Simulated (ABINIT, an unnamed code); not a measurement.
# Li3OBr (Pm-3m): Bethe-Salpeter spectra with ABINIT, part 3 of 3

Wanted: excitons and ε₂ of Li3OBr (Pm-3m).

ABINIT 10.8.3.22 (patched build) and the unnamed code; LDA and many-body steps on it, plane waves. Known limits of the many-body steps: not at the basis limit; no spin-orbit coupling; coarse k mesh; bindings not settled in the k mesh.

So far. Step 13 (Empty states on the mesh, 4×4×4 mesh, 28 bands): On this mesh the gap is 4.432 eV.

**15. Negative scissors**

Level of this step: Bethe-Salpeter equation on LDA with a scissors shift, plane waves, norm-conserving pseudopotentials (ABINIT).

Input file run.abi:

```
acell 3*1.0 Angstrom
rprim 
  3.948643000000 0.000000000000 0.000000000000
  0.000000000000 3.948643000000 0.000000000000
  0.000000000000 0.000000000000 3.948643000000
ntypat 3
znucl 3 35 8
natom 5
typat 1 1 1 2 3
xred 
  0.500000000000 0.000000000000 0.000000000000
  0.000000000000 0.000000000000 0.500000000000
  0.000000000000 0.500000000000 0.000000000000
  0.500000000000 0.500000000000 0.500000000000
  0.000000000000 0.000000000000 0.000000000000
pp_dirpath "pseudos"
pseudos "Li.upf, Br.upf, O.upf"
ecut 36
ngkpt 2 2 2
nshiftk 1
shiftk 0 0 0
kptopt 1
chksymbreak 0
istwfk *1
occopt 1
irdwfk 1
optdriver 99
bs_calctype 1
mbpt_sciss -3.0 eV
bs_loband 8
nband 14
bs_exchange_term 1
bs_coulomb_term 11
bs_coupling 0
bs_algorithm 1
bs_freq_mesh 0 4 0.05 eV
zcut 0.15 eV
ecuteps 3.6
ecutwfn 18
inclvkb 2
irdscr 1
indata_prefix "in"
outdata_prefix "out"
tmpdata_prefix "tmp"
```

On the command line:

```
$ abinit run.abi > log
```

Numbers of over 12 decimals in the logs are rounded to 6 here.

The log of the run:

```text
.Version 10.8.3.22 of ABINIT. v10.8.2 released Aug 2026.

 Symmetries : space group Pm -3 m (#221); Bravais cP (primitive cubic)
[... echo of the input left out ...]
== DATASET  1 ==================================================================
-   mpi_nproc: 1, omp_nthreads: -1 (-1 if OMP is not activated)

--- !DatasetInfo
iteration_state: {dtset: 1, }
dimensions: {natom: 5, nkpt: 4, mband: 14, nsppol: 1, nspinor: 1, nspden: 1, mpw: 1568, }
cutoff_energies: {ecut:  18.0, pawecutdg:  -1.0, }
electrons: {nelect:   2.20000000E+01, charge:   0.00000000E+00, occopt:   1.00000000E+00, tsmear:   1.00000000E-02, }

 Exciton: Calculation of dielectric properties by solving the Bethe-Salpeter equation
 in frequency domain and reciprocal space on a transitions basis set.
 Based on a program developed by L. Reining, V. Olevano, F. Sottile,
 S. Albrecht, and G. Onida. Incorporated in ABINIT by M. Giantomassi.

.Using double precision arithmetic ; gwpc =  8

[... cell and pseudopotentials left out ...]
--------------------------------------------------------------------------------

 ==== K-mesh for the wavefunctions ====
 Number of points in the irreducible wedge :     4
[... list of points left out ...]
 Together with 48 symmetry operations and time-reversal symmetry
 yields     8 points in the full Brillouin Zone.

 ==== Q-mesh for the screening function ====
 Number of points in the irreducible wedge :     4
[... list of points left out ...]
 Together with 48 symmetry operations and time-reversal symmetry
 yields     8 points in the full Brillouin Zone.

 vcoul_init : cutoff-mode = AUXILIARY_FUNCTION
 q-points for optical limit:   1
     1)      0.000010    0.000020    0.000030
 setmesh: FFT mesh size selected  =    24x   24x   24
[...]
average of density, n =  0.052908
 r_s =    1.6525
 omega_plasma =   22.1880 [eV]

. Writing resonant excitonic Hamiltonian on file out_BSR; file size=   0.00 [Gb].
 Direct diagonalization of the resonant excitonic Hamiltonian, Matrix size= 96
. Using LAPACK sequential version.
 Excitonic eigenvalues in eV up to n=   32
   0.24775   0.24956   0.25155   0.26334   0.26977   0.27143   0.82590   0.83164
   0.83428   1.32386   1.33633   1.33640   1.83989   1.85140   1.85424   1.96999
   1.99163   2.00523   2.05180   2.05237   2.05347   2.55873   2.56218   2.56528
   2.59911   2.60169   2.60388   2.79769   2.79779   2.82596   2.89636   2.89696

 First excitonic eigenvalue=    0.25 [eV]
 Last  excitonic eigenvalue=    7.96 [eV]

 GW  direct gap       1.25  0.00 [eV]
 EXC direct gap       0.25  0.00 [eV]
 EXC binding energy   1.00  0.00 [eV]

 Excitonic eigenvalues up to the GW energy gap [eV]
  1 (  0.25  0.00)
  2 (  0.25  0.00)
  3 (  0.25  0.00)
[...]
8 (  0.83  0.00)
  9 (  0.83  0.00)

 Macroscopic dielectric function:
 omega [eV] <KS_RPA_nlf>  <GW_RPA_nlf>  <BSE>
   0.0000   3.5787   0.0000   6.7220   0.0000  17.5514   0.0000
   0.0500   3.5789   0.0012   6.7257   0.0227  17.5687   1.5997
   0.1000   3.5795   0.0024   6.7366   0.0457  17.5355   3.4460
[...]
0.4000   3.5917   0.0099   6.9699   0.2111   6.2231   6.6393
   0.4500   3.5952   0.0112   7.0418   0.2482   6.4336   5.2824

 Writing KS-RPA macroscopic dielectric function without local fields to file: out_RPA_NLF_MDF
 Writing GW-RPA macroscopic dielectric function without local fields to file: out_GW_NLF_MDF
 Writing EXC Macroscopic dielectric function to file: out_EXC_MDF

== END DATASET(S) ==============================================================
================================================================================

 -outvars: echo values of variables after computation  --------
           etotal      0.0000000000E+00
            nband          14
             nkpt           4
          spgroup         221
 [... the other variables as echoed above ...]

 Calculation completed.
```

The run ended normally, though the input holds a fault or crude settings.

The fault put into this input: negative scissors.

**16. The runs together**

| run | mesh | transitions | broadening (eV) | direct gap (eV) | lowest state (eV) | binding (eV) | mesh cell's term (eV) | tallest peak (eV) | height |
| --- | --- | --- | --- | --- | --- | --- | --- | --- | --- |
| excitons | 2×2×2 | 288 | 0.15 | 6.047 | 5.023 | 1.024 | 1.163 | 6.70 | 20.7 |
| triplet (no exchange term) | 2×2×2 | 192 | 0.15 | 6.047 | 4.967 | 1.080 | 1.163 | - | - |
| beyond Tamm-Dancoff | 2×2×2 | 192 | 0.15 | 6.047 | 5.030 | 1.017 | 1.163 | 6.70 | 19.8 |
| RPA with local fields (no direct term) | 2×2×2 | 288 | 0.15 | 6.047 | - | - | - | 7.90 | 15.3 |
| model screening | 2×2×2 | 288 | 0.15 | 6.047 | - | - | 1.403 | 6.60 | 18.3 |
| denser, shifted k mesh (4×4×4) | 4×4×4 | 2304 | 0.15 | 6.226 | - | - | 0.702 | 7.10 | 8.08 |
| denser, shifted k mesh (4×4×4) | 4×4×4 | 2304 | 0.15 | 6.226 | - | - | 0.702 | 7.10 | 8.08 |

**17. Outcome**

| Item | Value |
| --- | --- |
| excitons | lowest state 5.023 eV (not settled in the k mesh) |
| triplet (no exchange term) | lowest state 4.967 eV (not settled in the k mesh) |
| beyond Tamm-Dancoff | lowest state 5.030 eV (not settled in the k mesh) |
| RPA with local fields (no direct term) | tallest peak 7.9 eV |
| model screening | tallest peak 6.6 eV |
| denser, shifted k mesh (4×4×4) | tallest peak 7.1 eV |
| denser, shifted k mesh (4×4×4) | tallest peak 7.1 eV |

What this shows: On the 2×2×2 mesh the lowest exciton lies at 5.023 eV, 1.024 eV below the direct gap; one cell of the mesh carries a screened Coulomb term of 1.16 eV, so this binding is not shown settled. Triplet (no exchange term), against «excitons (2×2×2)»: the lowest state moves by −0.056 eV (keys changed: nband, bs_exchange_term and bs_freq_mesh). Triplets are dark. Beyond Tamm-Dancoff, against «excitons (2×2×2)»: the lowest state moves by +0.007 eV (keys changed: nband, bs_coupling and bs_freq_mesh). RPA with local fields (no direct term), against «excitons (2×2×2)»: the tallest peak goes from 6.70 eV to 7.90 eV (keys changed: bs_coulomb_term, bs_algorithm, bs_haydock_niter and bs_haydock_tol). Model screening, against «excitons (2×2×2)»: the tallest peak goes from 6.70 eV to 6.60 eV (keys changed: bs_coulomb_term, bs_algorithm, irdscr, mdf_epsinf, irdden, bs_haydock_niter and bs_haydock_tol). Denser, shifted k mesh (4×4×4), against «model screening (2×2×2)»: the tallest peak goes from 6.60 eV to 7.10 eV (keys changed: ngkpt, shiftk, kptopt and ecuteps). Denser, shifted k mesh (4×4×4), against «denser, shifted k mesh (4×4×4)»: the tallest peak stays. For «beyond Tamm-Dancoff» the program prints the energy to 0.01 eV alone, so further digits and smaller shifts mean nothing. Lines within a few meV of each other can be one level split by numerical noise, or distinct levels. Screening is static and electronic alone, and only transitions inside the band window count. The 2×2×2 mesh is coarse for this cell, which bears on the long-range parts of exchange and screening. The many-body steps are scalar-relativistic: spin-orbit coupling is not in them.

[Paths, hosts, dates, memory and timing lines, banners, echoed tables and standing remarks are left out of the program output.]

[Logs are printed without paths, hosts, clocks, repeated set-up lines and the standing remarks that a program may print on its own settings, such as how far it seeks lower states.]

[Runs of the session that timed out or met a known fault of the program may be left out.]

[Hosts, paths, dates, database ids (printed as entryN), source tags and the programs' standing remarks are cut or masked in the printed files.]

[G0W0 gaps are taken among the corrected bands and points alone; a level outside them can change the order at an edge.]

[Where the unnamed code stands beside ABINIT at settings called matched, ABINIT's density can come from a denser mesh and the files from another edition; pairs whose starting gaps differed by over 0.03 eV were left out, so agreement reads better than it is.]
